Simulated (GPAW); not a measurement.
# Collinear magnetic orders of Mn2Ga2S5 with GPAW

Aim: find out whether Mn2Ga2S5 carries moments, and which collinear order costs least.

Method: PBE with U = 4 eV on Mn d; plane waves with GPAW's PAW setups, scalar-relativistic, in GPAW 26.7.0.

## (1) The structure

It takes space group P-3m1 (No. 164, trigonal). The conventional cell has a = 3.728 Å, b = 3.728 Å, c = 15.333 Å, α = 90.00°, β = 90.00°, γ = 120.00°. Mn has 6 S at 2.52 to 2.63 Å nearest. Nearest to Ga lie 4 S at 2.23 to 2.38 Å. Nearest to S lie 6 Mn at 2.63 Å. S has 1 Ga at 2.23 Å and 3 Mn at 2.52 Å nearest. S has 3 Ga at 2.38 Å nearest. Farther neighbours and most contacts between anions are not listed.

The cell comes from a database of computed structures and need not be the stable phase.

## (2) Start 1: ferro ++

The parallel start comes first: it fits the smallest cell, keeps the most symmetry and shows whether parallel moments form. A Hubbard term is added for the open shell, at a value in common use.

order1.py

```python
import json
import numpy as np
from ase import Atoms
from ase.parallel import paropen, parprint
from gpaw import GPAW

atoms = Atoms(['Mn', 'Mn', 'Ga', 'Ga', 'S', 'S', 'S', 'S', 'S'],
    cell=[[3.72795449, 0.0, 0.0],
         [-1.86397725, 3.22850329, 0.0],
         [0.0, 0.0, 15.333456]],
    scaled_positions=[[0.33333333, 0.66666667, 0.401899],
         [0.66666667, 0.33333333, 0.598101],
         [0.33333333, 0.66666667, 0.828604],
         [0.66666667, 0.33333333, 0.171396],
         [0.0, 0.0, 0.5],
         [0.33333333, 0.66666667, 0.68311],
         [0.66666667, 0.33333333, 0.31689],
         [0.33333333, 0.66666667, 0.105892],
         [0.66666667, 0.33333333, 0.894108]],
    pbc=True,
    magmoms=[4.5, 4.5, 0.0, 0.0, 0.0, 0.0, 0.0, 0.0, 0.0])
atoms.calc = GPAW(mode={'name': 'pw', 'ecut': 550},
    xc='PBE',
    kpts={'size': (8, 8, 2), 'gamma': True},
    occupations={'name': 'fermi-dirac', 'width': 0.02},
    convergence={'density': 1e-05, 'energy': 1e-05},
    maxiter=200,
    setups={'Mn': ':d,4.0'},
    symmetry={'tolerance': 1e-4},
    txt='order1.txt')
e = atoms.get_potential_energy(force_consistent=True)
res = {'free_energy': e, 'energy_sigma0': atoms.get_potential_energy(), 'fermi_energy': atoms.calc.get_fermi_level()}
res['moments'] = atoms.get_magnetic_moments().tolist()
res['total'] = atoms.get_magnetic_moment()
parprint('site moments (muB):', np.round(res['moments'], 3))
parprint(f"total moment: {res['total']:.3f} muB")
parprint(f'free energy: {e:.6f} eV')
atoms.calc.write('order1.gpw')
with paropen('results.json', 'w') as f:
    json.dump(res, f)
```

Launch:

```bash
OMP_NUM_THREADS=1 mpirun -n 4 gpaw python order1.py > order1.log
```

The program printed:

```text
site moments (muB): [4.465 4.465 0.018 0.018 0.072 0.037 0.037 0.016 0.016]
total moment: 9.998 muB
free energy: -50.004961 eV

--- order1.txt ---
Input parameters:
  mode=PW(ecut=550),
  convergence={'density': 1e-05, 'energy': 1e-05},
  kpts=MonkhorstPack(size=(8, 8, 2), gamma=True),
  maxiter=200,
  occupations=Occupations(name='fermi-dirac', width=0.02),
  setups={'Mn': ':d,4.0'},
  symmetry=Symmetry(tolerance=0.0001),
  xc=XC(name='PBE')

Diagonalizing LCAO Hamiltonian
Converting LCAO to pw mode

            S
        Ga

        S

            Mn

       SMn

            S

            Ga
        S

Atoms  # Å, Bohr magnetons
|   | symbol |         x |        y |         z |    initial magnetic moments |
|---|--------|-----------|----------|-----------|-----------------------------|
| 0 |     Mn | -0.000000 | 2.152336 |  6.162501 | ( 0.0000,  0.0000,  4.5000) |
| 1 |     Mn |  1.863977 | 1.076168 |  9.170955 | ( 0.0000,  0.0000,  4.5000) |
| 2 |     Ga | -0.000000 | 2.152336 | 12.705363 | ( 0.0000,  0.0000,  0.0000) |
| 3 |     Ga |  1.863977 | 1.076168 |  2.628093 | ( 0.0000,  0.0000,  0.0000) |
| 4 |      S |  0.000000 | 0.000000 |  7.666728 | ( 0.0000,  0.0000,  0.0000) |
| 5 |      S | -0.000000 | 2.152336 | 10.474437 | ( 0.0000,  0.0000,  0.0000) |
| 6 |      S |  1.863977 | 1.076168 |  4.859019 | ( 0.0000,  0.0000,  0.0000) |
| 7 |      S | -0.000000 | 2.152336 |  1.623690 | ( 0.0000,  0.0000,  0.0000) |
| 8 |      S |  1.863977 | 1.076168 | 13.709766 | ( 0.0000,  0.0000,  0.0000) |

Unit cell  # Å
| periodic |         x |        y |         z |   lengths |     angles |
|----------|-----------|----------|-----------|-----------|------------|
|      yes |  3.727954 | 0.000000 |  0.000000 |  3.727954 |  90.000000 |
|      yes | -1.863977 | 3.228503 |  0.000000 |  3.727954 |  90.000000 |
|      yes |  0.000000 | 0.000000 | 15.333456 | 15.333456 | 120.000000 |

Number of symmetries: 12

BZ-sampling:
  Number of BZ points: 128
  Number of IBZ points: 20

  Monkhorst-Pack size: [8, 8, 2]
  Monkhorst-Pack shift: [0.0625, 0.0625, 0.25]

K-points  # in reciprocal-cell coordinates
|     |                                coordinates |     weight |
|-----|--------------------------------------------|------------|
|   0 | (  0.00000000,   0.00000000,   0.00000000) | 0.00781250 |
|   1 | (  0.00000000,   0.00000000,   0.50000000) | 0.00781250 |
|   2 | (  0.12500000,   0.00000000,   0.00000000) | 0.04687500 |
|   3 | (  0.12500000,   0.00000000,   0.50000000) | 0.04687500 |
|   4 | (  0.25000000,  -0.12500000,   0.00000000) | 0.04687500 |
|   5 | (  0.25000000,  -0.12500000,   0.50000000) | 0.04687500 |
|   6 | (  0.25000000,   0.00000000,   0.00000000) | 0.04687500 |
|   7 | (  0.25000000,   0.00000000,   0.50000000) | 0.04687500 |
|   8 | (  0.37500000,  -0.12500000,   0.00000000) | 0.09375000 |
|   9 | (  0.37500000,  -0.12500000,   0.50000000) | 0.09375000 |
| ... |                                            |            |
|  19 | (  0.50000000,   0.50000000,   0.50000000) | 0.02343750 |

Plane wave coefficients: 5432
Cutoff: 550.0 eV

Spin-components: 2 (collinear spins)
Bands:           49
Projectors:      47
Spin-degeneracy: 1
Datatype:        complex128

Parallelization:
  kpt:    4
  domain: 1
  band:   1

Density:
  Valence electrons: 66.0
  Components: 2
  Grid points: [21 21 84]
  Charge: 0.0  # |e|

Potential:
  Grid points: [21 21 84]

species:
  Mn:
    name:    Manganese
    Z:       25.0
    valence: 15
    core:    10
    charge:  0.0  # [|e|]
    Hubbard: {U: 4.0,  # eV
              l: 2,
              scale: True}
    compensation charges:
      type: gauss
      rc: 0.38  # [Å]
      lmax: 2
    cutoffs:
      filter: 2.14  # [Å]
      core: 0.86  # [Å]
    projectors
    | kind |    occ | energy [eV] | rcut [Å] |
    |------|--------|-------------|----------|
    |   3s |  2.000 |     -85.859 |    1.275 |
    |   4s |  2.000 |      -5.106 |    1.275 |
    |   3p |  6.000 |     -54.597 |    1.281 |
    |   4p |  0.000 |      -1.371 |    1.281 |
    |   3d |  5.000 |      -6.771 |    1.138 |
    |    d |        |      20.441 |    1.138 |

    Using partial waves for Mn as LCAO basis

  Ga:
    name:    Gallium
    Z:       31.0
    valence: 3
    core:    28
    charge:  0.0  # [|e|]
    compensation charges:
      type: gauss
      rc: 0.37  # [Å]
      lmax: 2
    cutoffs:
      filter: 2.06  # [Å]
      core: 4.17  # [Å]
    projectors
    | kind |    occ | energy [eV] | rcut [Å] |
    |------|--------|-------------|----------|
    |   4s |  2.000 |      -8.945 |    1.164 |
    |   4p |  1.000 |      -2.580 |    1.164 |
    |    s |        |      18.266 |    1.164 |
    |    p |        |      24.631 |    1.164 |
    |    d |        |       0.000 |    1.164 |

    Using partial waves for Ga as LCAO basis

  S:
    name:    Sulfur
    Z:       16.0
    valence: 6
    core:    10
    charge:  0.0  # [|e|]
    compensation charges:
      type: gauss
      rc: 0.24  # [Å]
      lmax: 2
    cutoffs:
      filter: 1.77  # [Å]
      core: 1.66  # [Å]
    projectors
    | kind |    occ | energy [eV] | rcut [Å] |
    |------|--------|-------------|----------|
    |   3s |  2.000 |     -17.254 |    0.974 |
    |   3p |  4.000 |      -7.008 |    0.979 |
    |    s |        |       9.957 |    0.974 |
    |    p |        |      20.203 |    0.979 |
    |    d |        |       0.000 |    0.900 |

    Using partial waves for S as LCAO basis

Reference energy: -223085.618691  # eV

eigensolver:
  PPCG
  Converge bands: occupied
  niter=2

density mixing:
  MSR1-Mixer
  Pratt-step length: 0.05
  Maximum mixing coefficient: 0.75
  Old densities: 10
  SVD Regularization: 0.005
  Good broyden scale: 1.0
  Trust region scale: 1.0
  Backstep threshold: 4.0
  History deletion threshold: 6.0
  Fourier metric: weight=20.0, sigma=0.015

occupation numbers:
  Fermi-Dirac:
    width: 0.0200  # eV

poisson solver:
  ecut: 4400.0  # eV

xc functional:
  name: PBE with 2 nearest neighbor stencil

convergence criteria:
- Maximum integral of absolute [dens]ity change: 1e-05 electrons / valence electron
- Maximum [total energy] change in last 3 cyles: 1e-05 eV / valence electron
- Maximum integral of absolute [eigenst]ate change: 4e-08 eV^2 / valence electron
maximum number of iterations: 200

SCF iterations
|iter     |      energy | eigst |  dens |  magmom |
|---------|-------------|-------|-------|---------|
|iter:   1|       0s |  -50.923455 | +0.16 |       |  +9.0108|
|iter:   2|       6s |  -50.726839 | -1.29 | -0.97 |  +9.0603|
|iter:   3|      11s |  -50.320761 | -1.10 | -1.02 |  +9.5859|
|iter:   4|      17s |  -50.173047 | -1.66 | -1.36 |  +9.7684|
|iter:   5|      23s |  -50.085836 | -1.72 | -1.58 |  +9.8917|
|iter:   6|      28s |  -50.009039 | -2.10 | -1.82 |  +9.9410|
|iter:   7|      34s |  -50.004584 | -3.32 | -2.17 |  +9.9922|
|iter:   8|      40s |  -50.004813 | -4.28 | -2.78 | +10.0000|
|iter:   9|      45s |  -50.004825c| -5.30 | -3.16 |  +9.9989|
|iter:  10|      51s |  -50.004837c| -6.03 | -3.56 |  +9.9979|
|iter:  11|      57s |  -50.004835c| -6.85 | -3.99 |  +9.9981|
|iter:  12|      62s |  -50.004836c| -7.56c| -4.47 |  +9.9980|
|iter:  13|      65s |  -50.004836c| -8.02c| -4.90 |  +9.9980|
|iter:  14|      68s |  -50.004836c| -8.08c| -5.55c|  +9.9980|

Converged in 14 steps
Energy contributions relative to reference atoms: (reference = -223085.618691)

Energy contributions:
  Kinetic:          97.689547
  Coulomb:         -85.082250
  Zero:              0.583841
  External:          0.000000
  Xc:              -63.195849
  Entropy:          -0.000249
  Spinorbit:         0.000000
  ----------------------------
  Free energy:     -50.004961
  Extrapolated:    -50.004836

dipole moment: (-5.972626, -10.344893, -0.000218)  # |e|*Ang

Total magnetic moment: (0.000000, 0.000000, 9.997986)

Local magnetic moments
|        x |        y |        z |
|----------|----------|----------|
| 0.000000 | 0.000000 | 4.464788 |  # Mn   0
| 0.000000 | 0.000000 | 4.464788 |  # Mn   1
| 0.000000 | 0.000000 | 0.018460 |  # Ga   2
| 0.000000 | 0.000000 | 0.018460 |  # Ga   3
| 0.000000 | 0.000000 | 0.071543 |  # S    4
| 0.000000 | 0.000000 | 0.036934 |  # S    5
| 0.000000 | 0.000000 | 0.036934 |  # S    6
| 0.000000 | 0.000000 | 0.016085 |  # S    7
| 0.000000 | 0.000000 | 0.016085 |  # S    8

Fermi level: 5.511
Eigenvalues  # (at kpt = [0.000, 0.000, 0.000])
| band index |      eig [eV] | occ [0-1] |      eig [eV] | occ [0-1] |
|------------|---------------|-----------|---------------|-----------|
|          0 |       -75.710 |     1.000 |       -70.682 |     1.000 |
|        ... |               |           |               |           |
|         25 |         2.167 |     1.000 |         3.758 |     1.000 |
|         26 |         2.184 |     1.000 |         4.367 |     1.000 |
|         27 |         2.463 |     1.000 |         4.367 |     1.000 |
|         28 |         2.463 |     1.000 |         5.549 |     0.129 |
|         29 |         2.545 |     1.000 |         6.066 |     0.000 |
|         30 |         2.545 |     1.000 |         8.285 |     0.000 |
|         31 |         3.681 |     1.000 |         8.302 |     0.000 |
|         32 |         4.236 |     1.000 |         8.304 |     0.000 |
|         33 |         4.236 |     1.000 |         8.728 |     0.000 |
|         34 |         4.788 |     1.000 |         8.728 |     0.000 |
|         35 |         4.788 |     1.000 |         8.742 |     0.000 |
|         36 |         5.442 |     0.970 |         9.015 |     0.000 |
|         37 |         5.442 |     0.970 |         9.017 |     0.000 |
|         38 |         5.568 |     0.055 |         9.134 |     0.000 |
|         39 |         6.081 |     0.000 |         9.134 |     0.000 |
|         40 |         8.464 |     0.000 |         9.136 |     0.000 |
|        ... |               |           |               |           |
|         48 |        11.222 |     0.000 |        11.892 |     0.000 |

Gap: 0.108 eV
Transition (v -> c):
  (s=0, k=1, n=37, [0.00, 0.00, 0.50]) -> (s=1, k=0, n=28, [0.00, 0.00, 0.00])
Direct/indirect transitions are different
Direct gap: 0.108 eV
Transition at: (s=0->1, k=0, n=37, [0.00, 0.00, 0.00])
```

Wall time 78 s (4 MPI ranks of Arm Neoverse V1, shared host); peak memory 1.2 GiB; 5.2 min of CPU time.

Spin moment in the augmentation sphere by atom:

```
atom  spin moment in the augmentation sphere (μB)
 Mn1                                         4.46
 Mn2                                         4.46
 Ga3                                         0.02
 Ga4                                         0.02
  S5                                         0.07
  S6                                         0.04
  S7                                         0.04
  S8                                         0.02
  S9                                         0.02
```

Numbers from this step:

| Quantity | Value |
| --- | --- |
| magnetization | 9.998 μB |
| final state | ferromagnetic |

After 14 cycles the largest moment stands at 4.46 μB.

(Part 1 of 2 ends here.)

[Logs and program files are shortened in this print: banners, set-up blocks, solver, clock and traceback lines can be left out without a mark of their own.]

[Logs are printed without paths, hosts, clocks, repeated set-up lines and the standing remarks that a program may print on its own settings, such as how far it seeks lower states.]

[Hosts, paths, dates, database ids (printed as entryN), source tags and the programs' standing remarks are cut or masked in the printed files.]

[Where a cell is said to come from a database of computed structures, the database is the Materials Project.]
